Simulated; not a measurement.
## The substitutional impurity Sb_Si in SiC (P6_3mc) at charge +1

How does the lattice of SiC (P6_3mc) respond to Sb_Si at charge +1, and which states lie at the filling edge? The model is a cell of 108 host atoms with 1 Si taken out and 1 Sb put in.

Main program and level: unnamed code; plane-wave PAW DFT, r2SCAN; relaxation and single points of a defect supercell at fixed charge in a uniform background.

## (1) Set-up

The cell holds 108 atoms: 53 Si, 54 C and 1 Sb. Cell: a = 9.236 Å, b = 9.236 Å, c = 15.108 Å, α = 90.0°, β = 90.0°, γ = 120.0°. It derives from SiC (space group P6_3mc). Nearest the centre at fractional (0.667, 0.667, 0.500): Sb101 at 0.00 Å, C71 at 1.89 Å, C107 at 1.89 Å, C59 at 1.89 Å, C104 at 1.89 Å, Si77 at 3.08 Å, Si53 at 3.08 Å, Si5 at 3.08 Å. The cell carries charge +1.

The host's dielectric constants go in as inputs: (7.09, 7.09, 7.35) for the electrons alone, (10.43, 10.43, 10.95) with the ions, computed on the host (DFPT, PBEsol, on the r2SCAN cell), and a cell off the functional's own equilibrium shifts the ionic part.

The cell's shortest repeat is 9.2 Å.

## (2) Geometry, r2SCAN

Each atom starts 0.05 Å or so off its site in a random direction: a symmetric start keeps its symmetry, and would miss off-centre moves and Jahn–Teller distortions. Forces are taken at one point at (¼, ¼, ¼). The cell holds 1 electron fewer than the neutral one, with a uniform background that keeps it neutral on the whole.

Input file qp1.relax/input.yaml:

```yaml
crystal:
  lattice:
    - [3.07866498, 0.0, 0.0]
    - [-1.53933249, 2.66620208, 0.0]
    - [0.0, 0.0, 15.1078644]
  atoms:
    - { symbol: Si, position: [0.33333333, 0.66666667, 0.8329854] }
    - { symbol: Si, position: [0.66666667, 0.33333333, 0.3329854] }
    - { symbol: Si, position: [0.66666667, 0.33333333, 0.66650102] }
    - { symbol: Si, position: [0.33333333, 0.66666667, 0.16650102] }
    - { symbol: Si, position: [0.0, 0.0, 0.49972248] }
    - { symbol: Si, position: [0.0, 0.0, 0.99972248] }
    - { symbol: C, position: [0.0, 0.0, 0.87436694] }
    - { symbol: C, position: [0.0, 0.0, 0.37436694] }
    - { symbol: C, position: [0.33333333, 0.66666667, 0.70799668] }
    - { symbol: C, position: [0.66666667, 0.33333333, 0.20799668] }
    - { symbol: C, position: [0.66666667, 0.33333333, 0.54152848] }
    - { symbol: C, position: [0.33333333, 0.66666667, 0.04152848] }
  supercell: [3, 3, 1]
  defects: [{ substitution: { at: 100, symbol: Sb } }]
total_charge: 1
basis:
  ecutwfc: 500
  xc_grid: 2
hamiltonian:
  xc: r2scan
  pseudopotentials: { kind: paw, paw: { folder: soft_1 } }
kpoints:
  mp_grid: { grid: [1, 1, 1], shift: [0.25, 0.25, 0.25] }
scf:
  occupations: { method: fixed }
  max_iter: 60
output:
  forces: true
  charged_corrections:
    epsilon: [7.09, 7.09, 7.35]
    static_epsilon: [10.43, 10.43, 10.95]
relax:
  f_tol: 0.02
  max_steps: 80
  random_displacement: { amplitude: 0.05, seed: 2392 }
checkpoint:
  write: "../qp1.relax.run"
  compress: false
  write_wavefunctions: true
  write_every: 100000
```

Launch:

```sh
$ dft run input.yaml --threads 4 --pin off --max-ram 15073MiB --backend cpu --events-out ev --progress --plain --runs-dir out
```

Numbers of over 12 decimals in the logs are rounded to 6 here.

Output:

```text
[... repeated set-up lines and file paths are left out, and long positions are rounded to six places ...]
Engine: dft, aarch64-unknown-linux-gnu
Pseudopotentials: kind: paw
Pseudopotential: Si, paw, valence charge 4, recommended cutoff 500 eV (meta_gga), soft_1/Si.paw
Pseudopotential: C, paw, valence charge 4, recommended cutoff 500 eV (meta_gga), soft_1/C.paw
Pseudopotential: Sb, paw, valence charge 15, recommended cutoff 500 eV (meta_gga), soft_1/Sb.paw
Functional definition: r2SCAN
  parameter k0 = 0.174
  parameter k1 = 0.065
  parameter a1 = 4.9479
  exchange = r2scan_x(k0 = k0, k1 = k1, a1 = a1)
  correlation = r2scan_c
Crystal: 108 atoms, lattice volume = 1116.095 Å³
Basis set: ecut = 500 eV, 28399 PW (Γ), exchange–correlation on 144×144×240 points (8 copies of the dense FFT grid, shifted against one another)
Bands: 329, of which v1, the nominal top of the filled ones, is band 221 counted from 1 (220 counted from 0)
Symmetry: 1 space group operations
k-points: 1
Non-local potential: Si, projectors of the file, l = 0: 2, l = 1: 2, l = 2: 1
Non-local potential: C, projectors of the file, l = 0: 2, l = 1: 2, l = 2: 1
Non-local potential: Sb, projectors of the file, l = 0: 2, l = 1: 2, l = 2: 2, l = 3: 1
PAW form: soft (Blöchl's): semilocal exchange-correlation on the pseudo side does not see the compensation charge
PAW frozen core: Si, regenerated for the run's functional (the file was generated under x = pbe(κ = 0.804, μ = 0.219515), c = pbe(β = 0.066725))
PAW frozen core: C, regenerated for the run's functional (the file was generated under x = pbe(κ = 0.804, μ = 0.219515), c = pbe(β = 0.066725))
PAW frozen core: Sb, regenerated for the run's functional (the file was generated under x = pbe(κ = 0.804, μ = 0.219515), c = pbe(β = 0.066725))
PAW one-centre angular grid: Si, 302 points (default); XC on 160 Gauss nodes
PAW one-centre angular grid: C, 302 points (default); XC on 219 of its mesh's 2255 points in the sphere
PAW one-centre angular grid: Sb, 590 points (default); XC on 160 Gauss nodes
Initial density: superposition of atomic densities (chi_scale 0.1, normalization cell, long waves kept (reshape's long-wave potential 0.02 eV rms))
Initial wavefunctions: pseudopotential atomic-orbital guess
Functional: x = r2scan, c = r2scan; τ floored in thin density (d = 2e-4 eV/Å³)
SCF iter   1: F=—  HF=-54058.929031 eV  |F-HF|=—  |Δ(HF+E_count)|=         —  Δρ=1.34e-1  dr2=2.48e2  dr2_τ=2.81e1  ethr=3.10e-3  ⟨swp⟩=5.0  Hψ=1123  notcnv=0  defer=105
preconditioner: auto → Resta (q_TF=auto, 2.338 Å⁻¹)  ε∞=3.8  [insulator: Δε(μ)=4.280 eV  Ē_g=13.708 eV  n_scr=244 (ndim 8)  ℏωp=23.1 eV  f_vac=0.000  ε∞_Penn≈3.8]
SCF iter   2: F=—  HF=-53996.310334 eV  |F-HF|=—  |Δ(HF+E_count)|=    6.26e1  Δρ=4.93e-2  dr2=2.57e1  dr2_τ=2.83e0  ethr=3.10e-3  ⟨swp⟩=3.0  Hψ=682  notcnv=0  defer=104
SCF iter   3: F=—  HF=-53997.776204 eV  |F-HF|=—  |Δ(HF+E_count)|=    1.47e0  Δρ=1.88e-2  dr2=2.61e0  dr2_τ=8.60e-2  ethr=3.10e-3  ⟨swp⟩=2.0  Hψ=431  notcnv=0  defer=105
SCF iter   4: F=—  HF=-53998.270749 eV  |F-HF|=—  |Δ(HF+E_count)|=   4.95e-1  Δρ=1.75e-3  dr2=2.36e-2  dr2_τ=2.69e-3  ethr=5.91e-4  ⟨swp⟩=3.0  Hψ=449  notcnv=0  defer=106
SCF iter   5: F=—  HF=-53998.274508 eV  |F-HF|=—  |Δ(HF+E_count)|=   3.76e-3  Δρ=4.11e-4  dr2=2.18e-3  dr2_τ=1.97e-4  ethr=5.34e-6  ⟨swp⟩=3.0  Hψ=446  notcnv=0  defer=106
SCF iter   6: F=—  HF=-53998.274426 eV  |F-HF|=—  |Δ(HF+E_count)|=   8.20e-5  Δρ=1.18e-4  dr2=1.89e-4  dr2_τ=1.95e-5  ethr=4.92e-7  ⟨swp⟩=2.0  Hψ=453  notcnv=0  defer=106
SCF iter   7: F=-53998.274434 eV  HF=-53998.274433 eV  |F-HF|=1.32e-6  |Δ(HF+E_count)|=   7.01e-6  Δρ=2.75e-5  dr2=6.14e-6  dr2_τ=3.69e-7  ethr=2.26e-9  ⟨swp⟩=4.0  Hψ=1217  notcnv=0
SCF 1 converged in 7 iterations: F = -53998.274434 eV  dr2 = 6.14e-6
  greatest PAW one-centre occupation: 0.996 electrons in one spin orbital (limit 2), on the Sb atom at site 100 (counted from 0), in its partial waves of l = 2
relax step   1: F+E_penalty+E_count = -53998.27443396 eV  Δ(F+E_penalty+E_count) = +0.000e0 eV  max|allowed force component| = 7.222e0 eV/Å  Δτ_max = 0.0000 Å  (7 SCF iters, dr2 threshold 1.00e-5 eV, accepted)
[... the SCF cycles and remarks between the steps are left out from here to the last step ...]
relax step   2: F+E_penalty+E_count = -54002.66761089 eV  Δ(F+E_penalty+E_count) = -4.393e0 eV  max|allowed force component| = 1.599e0 eV/Å  Δτ_max = 0.1758 Å  (6 SCF iters, dr2 threshold 1.00e-4 eV, accepted)
relax step   3: F+E_penalty+E_count = -54003.60105878 eV  Δ(F+E_penalty+E_count) = -9.334e-1 eV  max|allowed force component| = 1.405e-1 eV/Å  Δτ_max = 0.0505 Å  (5 SCF iters, dr2 threshold 1.00e-4 eV, accepted)
relax step   4: F+E_penalty+E_count = -54003.60811290 eV  Δ(F+E_penalty+E_count) = -7.054e-3 eV  max|allowed force component| = 3.329e-2 eV/Å  Δτ_max = 0.0075 Å  (5 SCF iters, dr2 threshold 1.23e-6 eV, accepted)
SCF iter   1: F=—  HF=-54003.608922 eV  |F-HF|=—  |Δ(HF+E_count)|=         —  Δρ=1.31e-4  dr2=1.87e-4  dr2_τ=1.49e-4  ethr=4.22e-7  ⟨swp⟩=5.0  Hψ=624  notcnv=0  defer=106
SCF iter   2: F=—  HF=-54003.608941 eV  |F-HF|=—  |Δ(HF+E_count)|=   1.95e-5  Δρ=7.00e-5  dr2=5.11e-5  dr2_τ=5.01e-7  ethr=4.23e-8  ⟨swp⟩=3.0  Hψ=608  notcnv=0  defer=106
SCF iter   3: F=—  HF=-54003.608474 eV  |F-HF|=—  |Δ(HF+E_count)|=   4.68e-4  Δρ=1.23e-5  dr2=1.38e-6  dr2_τ=1.39e-7  ethr=1.16e-8  ⟨swp⟩=2.0  Hψ=431  notcnv=0  defer=103
SCF iter   4: F=—  HF=-54003.608474 eV  |F-HF|=—  |Δ(HF+E_count)|=   3.27e-7  Δρ=3.50e-6  dr2=1.11e-7  dr2_τ=8.02e-9  ethr=3.11e-10  ⟨swp⟩=2.0  Hψ=446  notcnv=0  defer=103
SCF iter   5: F=-54003.608474 eV  HF=-54003.608474 eV  |F-HF|=7.57e-9  |Δ(HF+E_count)|=   4.34e-8  Δρ=1.08e-6  dr2=1.56e-8  dr2_τ=2.12e-9  ethr=2.26e-11  ⟨swp⟩=4.0  Hψ=991  notcnv=0
SCF 5 converged in 5 iterations: F = -54003.608474 eV  dr2 = 1.56e-8
relax step   5: F+E_penalty+E_count = -54003.60847396 eV  Δ(F+E_penalty+E_count) = -3.611e-4 eV  max|allowed force component| = 5.747e-3 eV/Å  Δτ_max = 0.0016 Å  (5 SCF iters, accepted)
NSCF: frozen V_eff on 1 k-points
the band table was solved once a step of the walk had ended and its energy, with any forces and stress, was formed, with the checks that follow a solve (1784 applications of the Hamiltonian). They found nothing against the state; [...]
iter 1 solved again at ethr=3.56e-12 eV; its pass at ethr=3.10e-3 eV (dr2=1.57e-8 eV) is discarded
SCF iter   1: F=—  HF=-54003.608474 eV  |F-HF|=—  |Δ(HF+E_count)|=         —  Δρ=1.08e-6  dr2=1.57e-8  dr2_τ=2.11e-9  ethr=3.56e-12  ⟨swp⟩=1.0  Hψ=915  notcnv=0
SCF iter   2: F=-54003.608474 eV  HF=-54003.608474 eV  |F-HF|=8.95e-10  |Δ(HF+E_count)|=   1.30e-9  Δρ=4.23e-7  dr2=1.64e-9  dr2_τ=1.95e-10  ethr=3.54e-12  ⟨swp⟩=3.0  Hψ=770  notcnv=0
SCF 6 converged in 2 iterations: F = -54003.608474 eV  dr2 = 1.64e-9
NSCF: frozen V_eff on 1 k-points
the band table was solved once a step of the walk had ended and its energy, with any forces and stress, was formed, with the checks that follow a solve (1051 applications of the Hamiltonian). They found nothing against the state; [...]
SCF converged after 2 iterations
Free energy (F): -54003.608474 eV
Harris-Foulkes:  -54003.608474 eV  (|F-HF|=8.95e-10)
Internal energy: -54003.608474 eV  (E = F + TS)
E sigma→0 (E₀):  -54003.608474 eV
Fermi energy:    9.312574 eV
--- Per-component energies (eV) ---
  E_band       = 1231.778000
  E_kinetic    = 7328.381536
  E_local      = -7172.125199  (includes V_loc(G=0)·N_el)
  E_nonlocal   = 2751.728287
  E_hartree    = 2650.770028
  E_xc         = -5509.675577
  E_vxc        = -6397.029063  (∫ρ·V_xc dr)
  E_paw        = -37527.286274  (= ΣΔE_a)
  E_vpaw       = -879.212661  (= ΣTr[D̂ρ^β])
  E_aug_tail   = 0.000834  (compensation charges beyond the density's cutoff)
  E_vtau       = 298.494367  (kinetic-family band-sum trace: ∫τ·v_τ [+ j·A + Jᵃ·Aᵃ] dr)
  E_ewald      = -16520.519422
  E_core_change = -4.882687  (= ΣΔE_core)
  E_smearing   = -0.000000  (= −TS)
  E_closure    = -0.000000  (closes the sum)
  E_deformation_potential = 18.262374  (in the stress; not in F)
  Σ components = -54003.608474   (vs F -54003.608474, Δ=0.00e0)
--- Forces (eV/Å), atoms counted from 1 ---
  atom   1  Si    -0.00076159    -0.00241162    -0.00144386
  atom   2  Si     0.00162135     0.00253316    -0.00424506
  [... 2 atoms left out ...]
  atom   5  Si    -0.00429885    -0.00250334    -0.00175235
  [... 47 atoms left out ...]
  atom  53  Si    -0.00028929     0.00166571     0.00054970
  [... 5 atoms left out ...]
  atom  59  C      0.00090178    -0.00059156    -0.00277002
  [... 5 atoms left out ...]
  atom  65  Si     0.00212151     0.00297785     0.00108966
  [... 5 atoms left out ...]
  atom  71  C     -0.00194518    -0.00162101    -0.00092588
  [... 5 atoms left out ...]
  atom  77  Si    -0.00065917    -0.00228572    -0.00064886
  [... 11 atoms left out ...]
  atom  89  Si    -0.00181680    -0.00080975     0.00303939
  [... 11 atoms left out ...]
  atom 101  Sb    -0.00573155     0.00212981     0.00188586
  [... 2 atoms left out ...]
  atom 104  C     -0.00185782    -0.00061007    -0.00258662
  [... 2 atoms left out ...]
  atom 107  C      0.00361638     0.00179860    -0.00145590
  [... 1 atom left out ...]
  max |Σ_I F_I| component: 6.65e-2 eV/Å
--- Charged-cell corrections in eV (Makov–Payne, q = +1.000 e, ε = [10.430, 10.430, 10.950]) ---
  F (periodic)     = -54003.608474  (uncorrected; the corrections below are reported, never added to it)
  E_corr1          = +0.166523  (monopole, q²α_M/2ε̄L, of the cell on which ε is isotropic)
  F Makov-Payne    = -54003.441951  (F + E_corr1; no measured alignment; for a localised charge, not one spread in a band: unchecked)
  no potential alignment in this run, which stands beside a crystal: run the host's input off dft write-host-input, and read the two finished runs by dft place-levels (neither reads a slab, a wire or a sheet, whose cell leaves a vacuum)
--- Band table (eV) ---
  k-point 0: bands = ["-20.5372", "-20.5334", "-20.5238", "-20.4417", [... 321 left out ...] "18.2763", "18.3001", "18.3353", "18.3652"]
--- Relaxed structure (5 steps of the walk, 5 accepted, 0 SCFs on fresh bases) ---
  F+E_penalty+E_count = -54003.60847396 eV   max|allowed force component| = 5.747e-3 eV/Å
  atoms:
    - { symbol: Si, position: [0.111727, 0.221946, 0.833533] }
    - { symbol: Si, position: [0.222229, 0.111317, 0.332309] }
    [... 2 atoms left out ...]
    - { symbol: Si, position: [0.004565, 0.005632, 0.499546] }
    [... 47 atoms left out ...]
    - { symbol: Si, position: [0.328101, 0.329167, 0.499525] }
    [... 5 atoms left out ...]
    - { symbol: C, position: [0.544831, 0.424828, 0.545718] }
    [... 5 atoms left out ...]
    - { symbol: Si, position: [0.328644, 0.666974, 0.499675] }
    [... 5 atoms left out ...]
    - { symbol: C, position: [0.546487, 0.787271, 0.545779] }
    [... 5 atoms left out ...]
    - { symbol: Si, position: [0.666728, 0.005069, 0.499684] }
    [... 11 atoms left out ...]
    - { symbol: Si, position: [0.666221, 0.328871, 0.499627] }
    [... 11 atoms left out ...]
    - { symbol: Sb, position: [0.667082, 0.666730, 0.499776] }
    [... 2 atoms left out ...]
    - { symbol: C, position: [0.666231, 0.667277, 0.363357] }
    [... 2 atoms left out ...]
    - { symbol: C, position: [0.908957, 0.788929, 0.545767] }
    [... 1 atom left out ...]
```

Wall time 3.5 min (4 threads of Arm Neoverse V1, shared host); peak memory 3 GiB.

The steps of the relaxation:

| step | energy less that of the first step (eV) | largest force component (eV/Å) |
| --- | --- | --- |
| 1 | 0.0000 | 7.2222 |
| 2 | -4.3932 | 1.5990 |
| 3 | -5.3266 | 0.1405 |
| 4 | -5.3337 | 0.0333 |
| 5 | -5.3340 | 0.0057 |

The atoms that moved most (Å, from the sites as typed, ahead of the random displacement, the mean shift of all atoms taken out):

| atom | dx | dy | dz | length |
| --- | --- | --- | --- | --- |
| C107 | 0.132 | 0.088 | 0.061 | 0.170 |
| C104 | -0.009 | 0.004 | -0.169 | 0.169 |
| C59 | -0.010 | -0.158 | 0.061 | 0.169 |
| C71 | -0.129 | 0.075 | 0.061 | 0.162 |
| Si62 | -0.037 | 0.021 | -0.055 | 0.069 |
| Si50 | -0.007 | -0.034 | -0.056 | 0.066 |
| Si98 | 0.025 | 0.022 | -0.056 | 0.065 |
| Si99 | 0.025 | 0.016 | 0.057 | 0.064 |

The largest force component ends at 0.0057 eV/Å, within the tolerance of 0.02 eV/Å. The energy fell by 5.33 eV, counted from the randomly displaced start.

Neighbours of Sb101 at the end:

| atom | distance (Å) |
| --- | --- |
| C71 | 2.050 |
| C59 | 2.056 |
| C107 | 2.056 |
| C104 | 2.061 |
| Si29 | 3.116 |
| Si89 | 3.116 |
| Si5 | 3.124 |
| Si53 | 3.124 |
| Si77 | 3.127 |
| Si65 | 3.127 |
| Si98 | 3.145 |
| Si50 | 3.146 |
| Si63 | 3.146 |
| Si99 | 3.148 |
| Si51 | 3.148 |
| Si62 | 3.152 |

[end of part 1 of 2]

[Logs are printed without paths, hosts, clocks, repeated set-up lines and the standing remarks that a program may print on its own settings, such as how far it seeks lower states.]

[Hosts, paths, dates, database ids (printed as entryN), source tags and the programs' standing remarks are cut or masked in the printed files.]

[A defect's name tells the site on which it was built; relaxed atoms can leave that site.]

[For some hosts the program warned that the k-mesh of the response run may be too coarse for force constants and the static dielectric constant; such warnings are not shown here.]
